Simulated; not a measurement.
**Cost against accuracy in the optics of CrBr2 (model structure)**

Settings are changed, step by step, from a base run on CrBr2 (model structure). The cell was made here by substitution or stacking, whether or not such a phase is known.

Calculated with an electronic-structure code; DFT, PBE+U, plane-wave PAW, default files, scalar-relativistic, independent-particle optical response without local fields.

**1. The structure**

The cell holds 3 atoms: 2 Br and 1 Cr. Cell: a = 3.765 Å, b = 3.765 Å, c = 29.783 Å, α = 90.0°, β = 90.0°, γ = 120.0°. All I replaced by Br in a single layer of CrI2. Vacuum lies along c. The height across the vacuum is the one that the program set for its solve, not the one typed.

**2. Relaxation**

The structure was built or cut out here, so it is relaxed before any spectrum is computed.

This step: DFT, PBE+U, plane-wave PAW, default files, scalar-relativistic, relaxation.

Contents of input.yaml:

```yaml
crystal:
  lattice:
    - [3.76483506, 0.0, 0.0]
    - [-1.88241753, 3.26044281, 0.0]
    - [0.0, 0.0, 19.25887992]
  atoms:
    - { symbol: Br, position: [0.0, 0.0, 0.42233181] }
    - { symbol: Br, position: [0.66666667, 0.33333333, 0.57766819] }
    - { symbol: Cr, position: [0.33333333, 0.66666667, 0.49974638], spin: 3.0 }
  periodic: [true, true, false]
magnetization:
  spin_polarized: true
kpoints:
  mp_grid: { grid: [8, 8, 1] }
scf:
  occupations: { method: fermi_dirac, width: 0.05 }
hamiltonian:
  xc: pbe
  pseudopotentials: { kind: paw }
  hubbard: [{ species: Cr, l: d, u_eff: 3.7 }]
output:
  forces: true
  stress: true
relax:
  f_tol: 0.02
  max_steps: 50
  cell: {}
```

The run is started by

```bash
> dft run input.yaml --threads 4 --pin off --max-ram 8192MiB --backend cpu --events-out ev --progress --plain --runs-dir out
```

Numbers of over 12 decimals in the logs are rounded to 6 here.

Output:

```text
[...]
cell:  # Å, volume = 399.2089 Å³
    - [4.068013, -5.378712221511236e-18, 0]
    - [-2.034007, 3.294931, 0]
    - [0, 0, 29.783209]
  atoms:
    - { symbol: Br, position: [0.017627, 0.035254, 0.272914] }
    - { symbol: Br, position: [0.649039, 0.298077, 0.373613] }
    - { symbol: Cr, position: [0.333334, 0.666669, 0.323262] }
[key lines of the parts left out:]
SCF converged after 8 iterations
Magnetization: 4.0000 μB (16.0000 up, 12.0000 down)
Free energy (F): -8944.837232 eV
Fermi energy:    -5.421922 eV
P = ½ c Tr σ = 0.0046 N/m
```

It took 2.2 min on 4 threads of Intel Xeon Platinum 8488C (Sapphire Rapids), shared host; peak memory 1.5 GiB; 8.3 min of CPU time.

With the open boundary the program solves in a cell lengthened to 29.8 Å along the normal; volumes below are of that cell.

Relaxation path:

| step | energy less that of the first step (eV) | largest force component (eV/Å) | volume (Å³) |
| --- | --- | --- | --- |
| 1 | 0.0000 | 0.4117 | 365.59 |
| 2 | -0.0417 | 0.1736 | 375.67 |
| 3 | -0.0557 | 0.0496 | 382.98 |
| 4 | -0.0595 | 0.0053 | 390.47 |
| 5 | -0.0596 | 0.0020 | 391.76 |
| 6* | -0.0605 | 0.0020 | 391.76 |
| 7 | -0.2907 | 0.5467 | 391.76 |
| 8 | -0.3929 | 0.0415 | 393.41 |
| 9 | -0.3984 | 0.0518 | 394.72 |
| 10 | -0.4054 | 0.0093 | 398.84 |
| 11* | -0.4058 | 0.0093 | 398.84 |
| 12 | -0.4058 | 0.0003 | 399.21 |
| 13* | -0.4058 | 0.0003 | 399.21 |
| 13* | -0.4058 | 0.0003 | 399.21 |

Relaxation steps marked * repeat the geometry before them on a plane-wave basis chosen anew for their cell, so energy and pressure can jump there.

| cell as run | before | after | change |
| --- | --- | --- | --- |
| a (Å) | 3.765 | 4.068 | +8.1 % |
| b (Å) | 3.765 | 3.872 | +2.9 % |
| γ (°) | 120.00 | 121.69 | +1.4 % |

The atoms that moved most (Å, along periodic axes as changes of fractional coordinates times the final cell, across vacuum about the mean position):

| atom | dx | dy | dz | length |
| --- | --- | --- | --- | --- |
| Br1 | 0.000 | 0.116 | -0.005 | 0.116 |
| Br2 | 0.000 | -0.116 | 0.002 | 0.116 |

Final coordinates:

```xyz
3
Lattice="4.0680 0.0000 0.0000 -2.0340 3.2949 0.0000 0.0000 0.0000 29.7832" Properties=species:S:1:pos:R:3
Br    0.0000    0.1162    8.1282
Br    2.0340    0.9821   11.1274
Cr    0.0000    2.1966    9.6278
```

The relaxation ends with a largest force component of 3.1e-4 eV/Å.

**3. Spectrum**

The spectrum is a sum over vertical transitions between filled and empty bands at the fixed density, so many empty bands are needed.

This step: DFT, PBE+U, plane-wave PAW, default files, scalar-relativistic, independent-particle optical response without local fields.

input.yaml, the sections that differ from step 2:

```yaml
crystal:
  lattice:
    - [4.0680132121, 0.0, 0.0]
    - [-2.0340066061, 3.2949311902, 0.0]
    - [0.0, 0.0, 18.0]
  atoms:
    - { symbol: Br, position: [0.0176269304, 0.0352538608, 0.4166902795] }
    - { symbol: Br, position: [0.6490386321, 0.2980772642, 0.5833097205] }
    - { symbol: Cr, position: [0.3333344375, 0.666668875, 0.4999984255], spin: 3.0 }
scf:
  occupations: { method: gaussian, width: 0.02 }
output:
  optics:
    e_range: [0, 12]
    de: 0.05
    sigma: 0.1
    nscf_kmesh: { grid: [14, 14, 1] }
    bands: { spectra_wanted_up_to: 12 }
# magnetization, kpoints, hamiltonian: as in step 2
# relax: removed
```

Output:

```text
[...]
Crystal: 3 atoms, lattice volume = 241.269 Å³
Basis set: ecut = 420 eV, 4737 PW (Γ)
Bands: 20, of which v1, the nominal top of the filled ones, is band 14 counted from 1 (13 counted from 0)
[...]
k-points: 21 of 64
[...]
SCF 1 converged in 17 iterations: F = -8944.837300 eV  dr2 = 1.95e-12
[...]
k-points: 34 of 64
[...]
SCF converged after 17 iterations
Magnetization: 4.0000 μB (16.0000 up, 12.0000 down)
[...]
Free energy (F): -8944.837300 eV
[...]
Fermi energy:    -1.770960 eV
[...]
(head of the table of spectra)
# eps_inf(xx yy zz) = 2.247074 2.368625 2.086790
# eps_inf_bands = all
# eps_inf_summed_bands(xx yy zz) = 2.215692 2.340055 2.056555
# eps_inf_completed(xx yy zz) = 2.247074 2.368625 2.086790
# k_sum = mesh_cells
# eps2_relative_error = 0.0004
# eps_inf_relative_error = 0.0045
# f_sum_n_eff(xx yy zz) = 17.742575 18.158868 17.920701 of n_electrons = 28.000000
# f_sum_n_eff_momentum_only(xx yy zz) = 14.798928 15.043389 14.933920
# n_bands = 49
# n_bands_set_by = photon_energy
# valid_up_to_ev = 16.768562
# evaluated_top_ev = 91.750000
# all_electron_strengths = true
# band_completion = completed
# lanczos_steps = 8
# wanted_up_to_ev = 12.000000
# change_inside_cells = 0.0006 (estimated)
```

Elapsed: 54 s, on 4 threads; peak memory 2.3 GiB.

Numbers from this step:

| Item | Value |
| --- | --- |
| magnetization | 4 μB |
| absolute magnetization | 4.247 μB |
| site moments | -0.04681, -0.04681, 3.616 μB |
| static polarisability along x | 1.786 Å |
| onset (0.5 % absorbance, or the direct gap if higher) | 2.502 eV |
| strongest absorbance peak | 8.201 eV |
| peak absorbance | 12.44 % |
| least direct gap on the mesh | 1.361 eV |
| bands summed | 49 |
| spectra valid up to | 16.77 eV |
| program's estimate of the k-sum error in Im epsilon | 0.04 % |
| electrons in the f-sum | 17.74 |

The absorbance of the free sheet by photon energy; read off at these points:

| photon energy (eV) | E ∥ x (%) | E ∥ y (%) |
| --- | --- | --- |
| 1.000 | 0 | 0 |
| 1.250 | 0.00682 | 0.00105 |
| 1.500 | 0.196 | 0.0876 |
| 1.750 | 0.213 | 0.745 |
| 2.000 | 0.0194 | 0.334 |
| 2.250 | 0 | 2.7e-5 |
| 2.500 | 0.476 | 0.0975 |
| 2.750 | 3.47 | 0.720 |
| 2.850 | 4.01 | 0.603 |
| 3.000 | 2.26 | 1.51 |
| 3.250 | 1.10 | 5.65 |
| 3.500 | 0.682 | 3.05 |
| 3.750 | 0.495 | 2.43 |
| 4.000 | 0.436 | 2.19 |
| 4.250 | 0.728 | 2.04 |
| 4.500 | 1.39 | 3.24 |
| 4.750 | 1.58 | 1.08 |
| 5.000 | 5.03 | 1.50 |
| 5.250 | 4.60 | 3.90 |
| 5.500 | 6.84 | 7.17 |
| 5.700 | 8.85 | 8.93 |
| 5.750 | 8.62 | 9.30 |
| 6.000 | 7.30 | 9.55 |
| 6.250 | 8.01 | 8.25 |
| 6.450 | 10.8 | 8.62 |
| 6.500 | 10.8 | 8.69 |
| 6.750 | 10.5 | 9.38 |
| 7.000 | 7.70 | 9.40 |
| 7.250 | 8.22 | 11.1 |
| 7.500 | 8.80 | 9.36 |
| 7.750 | 9.10 | 8.54 |
| 8.000 | 9.42 | 10.6 |
| 8.200 | 12.4 | 13.0 |
| 8.250 | 12.1 | 13.4 |
| 8.500 | 11.9 | 12.4 |
| 8.750 | 10.6 | 10.7 |
| 9.000 | 10.1 | 9.66 |
| 9.250 | 10.6 | 10.7 |
| 9.500 | 10.3 | 11.9 |
| 9.750 | 11.0 | 11.1 |
| 10.000 | 9.64 | 10.2 |
| 10.250 | 11.3 | 11.6 |
| 10.500 | 11.7 | 9.87 |
| 10.750 | 11.3 | 9.88 |
| 11.000 | 11.9 | 11.5 |
| 11.200 | 12.1 | 11.3 |
| 11.250 | 12.1 | 11.3 |
| 11.500 | 11.1 | 12.3 |
| 11.600 | 10.5 | 12.6 |
| 11.750 | 9.67 | 11.3 |
| 12.000 | 10.3 | 10.1 |

The most distinct maxima of the absorbance of the free sheet (E ∥ x) lie at 2.85, 5.70, 6.45, 8.20 and 11.20 eV, the highest at 8.2 eV. 

**4. Uniaxial strain, x -4.0 %**

How does the response follow a deformation of the cell?

input.yaml, as its differences from that of step 3:

```diff
@@ -2,4 +2,4 @@
   lattice:
-    - [4.0680132121, 0.0, 0.0]
-    - [-2.0340066061, 3.2949311902, 0.0]
+    - [3.9052926837, 0.0, 0.0]
+    - [-1.9526463418, 3.2949311902, 0.0]
     - [0.0, 0.0, 18.0]
```

Output:

```text
[...]
Crystal: 3 atoms, lattice volume = 231.618 Å³
Basis set: ecut = 420 eV, 4561 PW (Γ)
Bands: 20, of which v1, the nominal top of the filled ones, is band 14 counted from 1 (13 counted from 0)
[...]
k-points: 21 of 64
[...]
SCF 1 converged in 17 iterations: F = -8944.811462 eV  dr2 = 1.67e-12
[...]
k-points: 34 of 64
[...]
SCF converged after 17 iterations
Magnetization: 4.0000 μB (16.0000 up, 12.0000 down)
[...]
Free energy (F): -8944.811462 eV
[...]
Fermi energy:    -1.465593 eV
[...]
(head of the table of spectra)
# eps_inf(xx yy zz) = 2.265420 2.421009 2.112960
# eps_inf_bands = all
# eps_inf_summed_bands(xx yy zz) = 2.234523 2.392927 2.083305
# eps_inf_completed(xx yy zz) = 2.265420 2.421009 2.112960
# k_sum = mesh_cells
# eps2_relative_error = 0.0004
# eps_inf_relative_error = 0.0045
# f_sum_n_eff(xx yy zz) = 17.885375 18.294480 18.076998 of n_electrons = 28.000000
# f_sum_n_eff_momentum_only(xx yy zz) = 14.933795 15.173963 15.080844
# n_bands = 49
# n_bands_set_by = photon_energy
# valid_up_to_ev = 16.885147
# evaluated_top_ev = 92.300000
# all_electron_strengths = true
# band_completion = completed
# lanczos_steps = 8
# wanted_up_to_ev = 12.000000
# change_inside_cells = 0.0005 (estimated)
```

Elapsed: 53 s, on 4 threads; peak memory 2.2 GiB.

Read-outs, printed or worked out from the files:

- absolute magnetization: 4.217 μB
- site moments: -0.03945, -0.03945, 3.603 μB
- static polarisability along x: 1.813 Å
- onset (0.5 % absorbance, or the direct gap if higher): 2.524 eV
- strongest absorbance peak: 11.33 eV
- peak absorbance: 14.05 %
- least direct gap on the mesh: 1.275 eV
- spectra valid up to: 16.89 eV
- electrons in the f-sum: 17.89

The atoms keep their fractional positions in the strained cell; they aren't relaxed.

The absorbance of the free sheet, E ∥ x has structure finer than the step of the table below, so its rows give means over 0.25 eV, whole bins alone (the curve runs from 0 to 12 eV). Peaks (eV: height): base run 2.850: 4.01, 5.700: 8.85, 6.450: 10.8, 8.200: 12.4, 11.200: 12.1; uniaxial strain, x -4.0 % 2.900: 3.49, 5.700: 9.30, 6.750: 10.8, 8.200: 13.4, 11.350: 14.0.

The runs together, line E ∥ x. Table of absorbance of the free sheet, E ∥ x by photon energy; means over each step:

| photon energy (eV) | base run (%) | uniaxial strain, x -4.0 % (%) |
| --- | --- | --- |
| 1.00 | 0 | 2.6e-4 |
| 1.25 | 0.0226 | 0.0639 |
| 1.50 | 0.182 | 0.260 |
| 1.75 | 0.193 | 0.132 |
| 2.00 | 0.0314 | 0.0145 |
| 2.25 | 0.00176 | 7.5e-4 |
| 2.50 | 0.755 | 0.520 |
| 2.75 | 3.31 | 2.63 |
| 3.00 | 2.50 | 2.53 |
| 3.25 | 1.17 | 1.02 |
| 3.50 | 0.713 | 0.605 |
| 3.75 | 0.528 | 0.637 |
| 4.00 | 0.445 | 0.554 |
| 4.25 | 0.816 | 0.743 |
| 4.50 | 1.33 | 1.51 |
| 4.75 | 1.65 | 1.60 |
| 5.00 | 4.51 | 3.74 |
| 5.25 | 4.83 | 4.74 |
| 5.50 | 6.80 | 6.22 |
| 5.75 | 8.38 | 8.75 |
| 6.00 | 7.49 | 7.16 |
| 6.25 | 8.37 | 8.28 |
| 6.50 | 10.6 | 9.99 |
| 6.75 | 10.2 | 10.7 |
| 7.00 | 7.91 | 9.49 |
| 7.25 | 8.20 | 9.57 |
| 7.50 | 8.84 | 8.63 |
| 7.75 | 9.10 | 8.53 |
| 8.00 | 9.83 | 10.9 |
| 8.25 | 11.9 | 13.2 |
| 8.50 | 11.7 | 12.2 |
| 8.75 | 10.7 | 11.2 |
| 9.00 | 10.2 | 10.9 |
| 9.25 | 10.6 | 10.6 |
| 9.50 | 10.3 | 10.5 |
| 9.75 | 10.7 | 11.3 |
| 10.00 | 9.93 | 11.5 |
| 10.25 | 11.1 | 11.4 |
| 10.50 | 11.7 | 11.2 |
| 10.75 | 11.4 | 12.1 |
| 11.00 | 11.8 | 13.2 |
| 11.25 | 12.0 | 13.6 |
| 11.50 | 11.0 | 12.2 |
| 11.75 | 9.85 | 10.1 |

The static polarisability goes from 1.79 to 1.81 Å, the least direct gap goes from 1.36 to 1.28 eV and the onset goes from 2.50 to 2.52 eV, at about the same cost.

**5. Sum at the mesh points, 14×14×1**

How good is the plain sum over mesh points?

input.yaml, as its differences from that of step 4:

```diff
@@ -2,4 +2,4 @@
   lattice:
-    - [3.9052926837, 0.0, 0.0]
-    - [-1.9526463418, 3.2949311902, 0.0]
+    - [4.0680132121, 0.0, 0.0]
+    - [-2.0340066061, 3.2949311902, 0.0]
     - [0.0, 0.0, 18.0]
@@ -25,2 +25,3 @@
     nscf_kmesh: { grid: [14, 14, 1] }
+    kdotp_interpolation: "off"
     bands: { spectra_wanted_up_to: 12 }
```

Output:

```text
[...]
Crystal: 3 atoms, lattice volume = 241.269 Å³
Basis set: ecut = 420 eV, 4737 PW (Γ)
Bands: 20, of which v1, the nominal top of the filled ones, is band 14 counted from 1 (13 counted from 0)
[...]
k-points: 21 of 64
[...]
SCF 1 converged in 17 iterations: F = -8944.837300 eV  dr2 = 1.95e-12
[...]
k-points: 34 of 64
[...]
SCF converged after 17 iterations
Magnetization: 4.0000 μB (16.0000 up, 12.0000 down)
[...]
Free energy (F): -8944.837300 eV
[...]
Fermi energy:    -1.770960 eV
[...]
(head of the table of spectra)
# eps_inf(xx yy zz) = 2.247079 2.368632 2.086769
# eps_inf_bands = all
# eps_inf_summed_bands(xx yy zz) = 2.215696 2.340061 2.056535
# eps_inf_completed(xx yy zz) = 2.247079 2.368632 2.086769
# k_sum = mesh_points (output.optics.kdotp_interpolation: off)
# eps_inf_relative_error = 0.0036
# f_sum_n_eff(xx yy zz) = 17.744737 18.161466 17.921755 of n_electrons = 28.000000
# f_sum_n_eff_momentum_only(xx yy zz) = 14.801188 15.044811 14.934791
# n_bands = 49
# n_bands_set_by = photon_energy
# valid_up_to_ev = 16.781735
# evaluated_top_ev = 91.500000
# all_electron_strengths = true
# band_completion = completed
# lanczos_steps = 8
# wanted_up_to_ev = 12.000000
```

The job ended after 31 s (4 threads; peak memory 1.7 GiB; 2 min of CPU time).

Read-outs, printed or worked out from the files:

* absolute magnetization: 4.247 μB
* site moments: -0.04681, -0.04681, 3.616 μB
* static polarisability along x: 1.786 Å
* least direct gap on the mesh: 1.361 eV
* spectra valid up to: 16.78 eV
* electrons in the f-sum: 17.74

The sum runs over mesh points 0.14 Å⁻¹ apart with no interpolation, so peaks are partly noise of the mesh and static values carry its error.

The absorbance of the free sheet, E ∥ x has structure finer than the step of the table below, so its rows give means over 0.25 eV, whole bins alone (the curve runs from 0 to 12 eV). Peaks (eV: height): base run 2.850: 4.01, 5.700: 8.85, 6.450: 10.8, 8.200: 12.4, 11.200: 12.1; sum at the mesh points, 14×14×1 2.850: 4.18, 5.000: 5.55, 5.850: 9.16, 6.400: 11.3, 8.200: 12.7, 10.950: 12.3.

The runs together, line E ∥ x. Table of absorbance of the free sheet, E ∥ x by photon energy; means over each step:

| photon energy (eV) | base run (%) | sum at the mesh points, 14×14×1 (%) |
| --- | --- | --- |
| 1.00 | 0 | 0 |
| 1.25 | 0.0226 | 0.0230 |
| 1.50 | 0.182 | 0.183 |
| 1.75 | 0.193 | 0.191 |
| 2.00 | 0.0314 | 0.0316 |
| 2.25 | 0.00176 | 0.00141 |
| 2.50 | 0.755 | 0.768 |
| 2.75 | 3.31 | 3.32 |
| 3.00 | 2.50 | 2.46 |
| 3.25 | 1.17 | 1.20 |
| 3.50 | 0.713 | 0.696 |
| 3.75 | 0.528 | 0.556 |
| 4.00 | 0.445 | 0.406 |
| 4.25 | 0.816 | 0.867 |
| 4.50 | 1.33 | 1.35 |
| 4.75 | 1.65 | 1.40 |
| 5.00 | 4.51 | 4.95 |
| 5.25 | 4.83 | 4.21 |
| 5.50 | 6.80 | 7.25 |
| 5.75 | 8.38 | 8.49 |
| 6.00 | 7.49 | 6.93 |
| 6.25 | 8.37 | 8.87 |
| 6.50 | 10.6 | 10.4 |
| 6.75 | 10.2 | 9.93 |
| 7.00 | 7.91 | 8.27 |
| 7.25 | 8.20 | 7.89 |
| 7.50 | 8.84 | 9.03 |
| 7.75 | 9.10 | 9.13 |
| 8.00 | 9.83 | 9.63 |
| 8.25 | 11.9 | 12.2 |
| 8.50 | 11.7 | 11.2 |
| 8.75 | 10.7 | 11.2 |
| 9.00 | 10.2 | 9.91 |
| 9.25 | 10.6 | 10.7 |
| 9.50 | 10.3 | 10.3 |
| 9.75 | 10.7 | 10.6 |
| 10.00 | 9.93 | 10.1 |
| 10.25 | 11.1 | 11.2 |
| 10.50 | 11.7 | 11.5 |
| 10.75 | 11.4 | 11.4 |
| 11.00 | 11.8 | 11.8 |
| 11.25 | 12.0 | 12.0 |
| 11.50 | 11.0 | 11.0 |
| 11.75 | 9.85 | 9.69 |

The static polarisability stays at 1.79 Å and the least direct gap stays at 1.36 eV, in 58 % of the base run's time.

**6. Cost and result**

Times are for 4 threads of Intel Xeon Platinum 8488C (Sapphire Rapids), shared host. The series side by side:

| no. | run | least direct gap on the mesh (eV) | static polarisability along x (Å) | time | memory (GiB) |
| --- | --- | --- | --- | --- | --- |
| 1 | spectrum | 1.361 | 1.786 | 54 s | 2.3 |
| 2 | uniaxial strain, x -4.0 % | 1.275 | 1.813 | 53 s | 2.2 |
| 3 | sum at the mesh points, 14×14×1 (k not converged) | 1.361 | 1.786 | 31 s | 1.7 |

**7. Results**

```yaml
static_polarisability_along_x: 1.79 Å
onset_0p5_absorbance_or_the_direct_gap_if_higher: 2.50 eV
strongest_absorbance_peak: 8.20 eV
peak_absorbance: 12.4 %
```

What this shows: The static polarisability moves most in “uniaxial strain, x -4.0 %” (+1 %). It changes by under 1 % in “sum at the mesh points, 14×14×1”. The absorbance passes 0.5 % only at 2.50 eV, 1.14 eV above the least direct gap: the lowest transitions are weak or forbidden for this polarisation, or few states take part. Across the runs of step 6 the least direct gap on the mesh runs from 1.28 eV (uniaxial strain, x -4.0 %) to 1.36 eV (spectrum), while the wall time spans a factor of 1.7. Excitons and phonon-assisted transitions are missing, and so are local fields. In the base run ε includes the program's bounded estimate of what the bands above those summed add. The magnetic state comes from one start and need not be the lowest. In the base run the cell is 18.0 Å high, and the in-plane polarisability is (ε − 1) times that height over 4π; a run in another cell uses its own height.

[Logs are printed without paths, hosts, clocks, repeated set-up lines and the standing remarks that a program may print on its own settings, such as how far it seeks lower states.]

[Hosts, paths, dates, database ids (printed as entryN), source tags and the programs' standing remarks are cut or masked in the printed files.]
